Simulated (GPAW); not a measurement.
Computed S K edges (GPAW, LDA, excited-electron core hole (neutral cell), supercells with 5.8 to 6.7 Å between holes, Gaussian full width 0.9 eV up to 4 eV, rising linearly to 3.5 eV at 25 eV) of these absorbers are given in random order:
A. NiS2 (Pnnm): 1 S at 2.08 Å, 1 Ni at 2.37 Å and 2 Ni at 2.40 Å (distorted tetrahedral, site symmetry m)
B. NaTiS2 (P-3m1): 3 Ti at 2.50 Å and 3 Na at 2.83 Å (distorted trigonal prismatic, site symmetry 3m)
C. VS2 (P-3m1): 3 V at 2.36 Å (pyramidal, site symmetry 3m)

Energy from 2456.2 eV of photon energy (total-energy differences, less 16.8 eV, the free-atom term for the hole's spin; none where the hole was spin-polarised); mean of 1 over the first 20 eV. In the free atom LDA prices this hole about 9 eV below PBE, which is itself good to a few eV.

```tsv
E (eV)	spectrum 1	spectrum 2	spectrum 3
-2.0	0.00	0.00	0.00
-1.4	0.00	0.00	0.00
-0.8	0.01	0.00	0.00
-0.2	0.36	0.02	0.00
0.4	1.57	0.30	0.00
1.0	1.21	0.74	0.15
1.6	0.59	0.68	1.28
2.2	1.80	1.06	3.28
2.8	2.01	1.23	2.61
3.4	0.68	0.50	0.78
4.0	0.06	0.65	0.40
4.6	0.01	1.12	0.06
5.2	0.06	1.00	0.20
5.8	0.24	1.10	0.71
6.4	0.52	1.20	1.01
7.0	0.86	1.21	0.82
7.6	1.19	1.27	0.80
8.2	1.42	1.42	1.02
8.8	1.49	1.53	1.14
9.4	1.46	1.46	1.14
10.0	1.42	1.28	1.21
10.6	1.41	1.11	1.21
11.2	1.43	0.99	1.18
11.8	1.37	0.95	1.13
12.4	1.21	0.97	1.03
13.0	1.04	1.00	0.92
13.6	0.89	0.99	0.88
14.2	0.80	0.92	0.90
14.8	0.76	0.86	0.91
15.4	0.76	0.83	0.88
16.0	0.81	0.81	0.85
16.6	0.88	0.81	0.82
17.2	0.96	0.83	0.80
17.8	1.01	0.85	0.80
18.4	1.03	0.89	0.80
19.0	1.04	0.93	0.83
19.6	1.07	0.96	0.86
20.2	1.12	0.97	0.89
20.8	1.15	0.95	0.89
21.4	1.15	0.91	0.88
22.0	1.12	0.85	0.85
22.6	1.07	0.80	0.82
23.2	1.00	0.76	0.79
23.8	0.93	0.73	0.78
24.4	0.86	0.71	0.76
25.0	0.80	0.71	0.75
25.6	0.75	0.72	0.73
26.2	0.74	0.73	0.71
26.8	0.74	0.73	0.69
27.4	0.75	0.72	0.67
28.0	0.77	0.71	0.66
28.6	0.77	0.71	0.65
29.2	0.78	0.71	0.64
29.8	0.78	0.74	0.63
30.4	0.78	0.81	0.62
31.0	0.81	0.90	0.62
31.6	0.85	1.01	0.64
```

Question: Which spectrum belongs to which crystal?

Spectrum 1 is C (rising edge 2456.2 eV, maxima 0.6 eV (1.72) and 2.5 eV (2.21) above its zero). Spectrum 2 is B (rising edge 2457.1 eV, maxima 0.6 eV (0.77), 2.0 eV (1.35) and 8.4 eV (1.53) above its zero). Spectrum 3 is A (rising edge 2457.7 eV, maxima 0.9 eV (3.58) and 8.8 eV (1.22) above its zero). After the best relative shift (up to 4 eV allowed) the most alike pair, VS2 (P-3m1) and NaTiS2 (P-3m1), differs by 40 % r.m.s., the least alike, NaTiS2 (P-3m1) and NiS2 (Pnnm), by 52 %. Between 0 and 20 eV on the axis shown, these two part most near 2.4 eV, where NiS2 (Pnnm) is higher by 2.3. The rising edges span 1.4 eV, lowest for VS2 (P-3m1).

The hole lies in one spin channel, while the script sums the empty states of both and takes the lower zero; where the two channels are split, this blurs and shifts the curve. The starting moments shrank to 0.00 μB or less, so this is hardly a magnetic state. Lifetime broadening is put in by hand, and intensities beyond about 20 eV depend on it. Meshes are coarse enough for small ripples in NiS2 (Pnnm) and VS2 (P-3m1). An odd electron count makes a spin-paired run metallic (right for a metal, not for a magnetic or distorted insulator) in NaTiS2 (P-3m1). Some cells keep the holes under 6.5 Å apart, so shapes are probably not fully converged. The structures are entries of the Materials Project (computed), used as given.

Wall times in the study that this comes from, which may hold more runs than are used here (GPAW), on shared hosts:

| run | level | formula | atoms | k-mesh | cutoff | spectrum's k-mesh | empty bands | core hole | hardware | wall time |
| --- | --- | --- | --- | --- | --- | --- | --- | --- | --- | --- |
| SCF | LDA, spin-polarised | VS2 | 6 | 4×4×4 | 430 eV | – | – | – | 4 MPI ranks of Intel Xeon Platinum 8175M at 2.50GHz (Skylake/Cascade Lake) | 70 s |
| SCF | LDA, spin-polarised | VS2 | 12 | 3×3×3 | 430 eV | – | – | – | 4 MPI ranks of Intel Xeon Platinum 8175M at 2.50GHz (Skylake/Cascade Lake) | 1.9 min |
| core-level spectrum | LDA, spin-polarised | VS2 | 12 | 3×3×3 | 430 eV | 4×4×4 | 153 | XCH | 4 MPI ranks of Intel Xeon Platinum 8175M at 2.50GHz (Skylake/Cascade Lake) | 9.7 min |
| SCF | LDA | NaTiS2 | 4 | 8×8×4 | 500 eV | – | – | – | 4 MPI ranks of Arm Neoverse V2 | 21 s |
| SCF | LDA | NaTiS2 | 16 | 4×4×4 | 500 eV | – | – | – | 4 MPI ranks of Arm Neoverse V2 | 2.3 min |
| core-level spectrum | LDA | NaTiS2 | 16 | 4×4×4 | 500 eV | 5×5×5 | 198 | XCH | 4 MPI ranks of Arm Neoverse V2 | 20 min |
| SCF | LDA, spin-polarised | NiS2 | 6 | 4×3×5 | 430 eV | – | – | – | 4 MPI ranks of Intel Xeon Platinum 8559C (Emerald Rapids) | 17 s |
| SCF | LDA, spin-polarised | NiS2 | 12 | 3×3×3 | 430 eV | – | – | – | 4 MPI ranks of Intel Xeon Platinum 8559C (Emerald Rapids) | 60 s |
| core-level spectrum | LDA, spin-polarised | NiS2 | 12 | 3×3×3 | 430 eV | 4×4×4 | 134 | XCH | 4 MPI ranks of Intel Xeon Platinum 8559C (Emerald Rapids) | 3.3 min |

[Logs are printed without paths, hosts, clocks, repeated set-up lines and the standing remarks that a program may print on its own settings, such as how far it seeks lower states.]

[Hosts, paths, dates, database ids (printed as entryN), source tags and the programs' standing remarks are cut or masked in the printed files.]
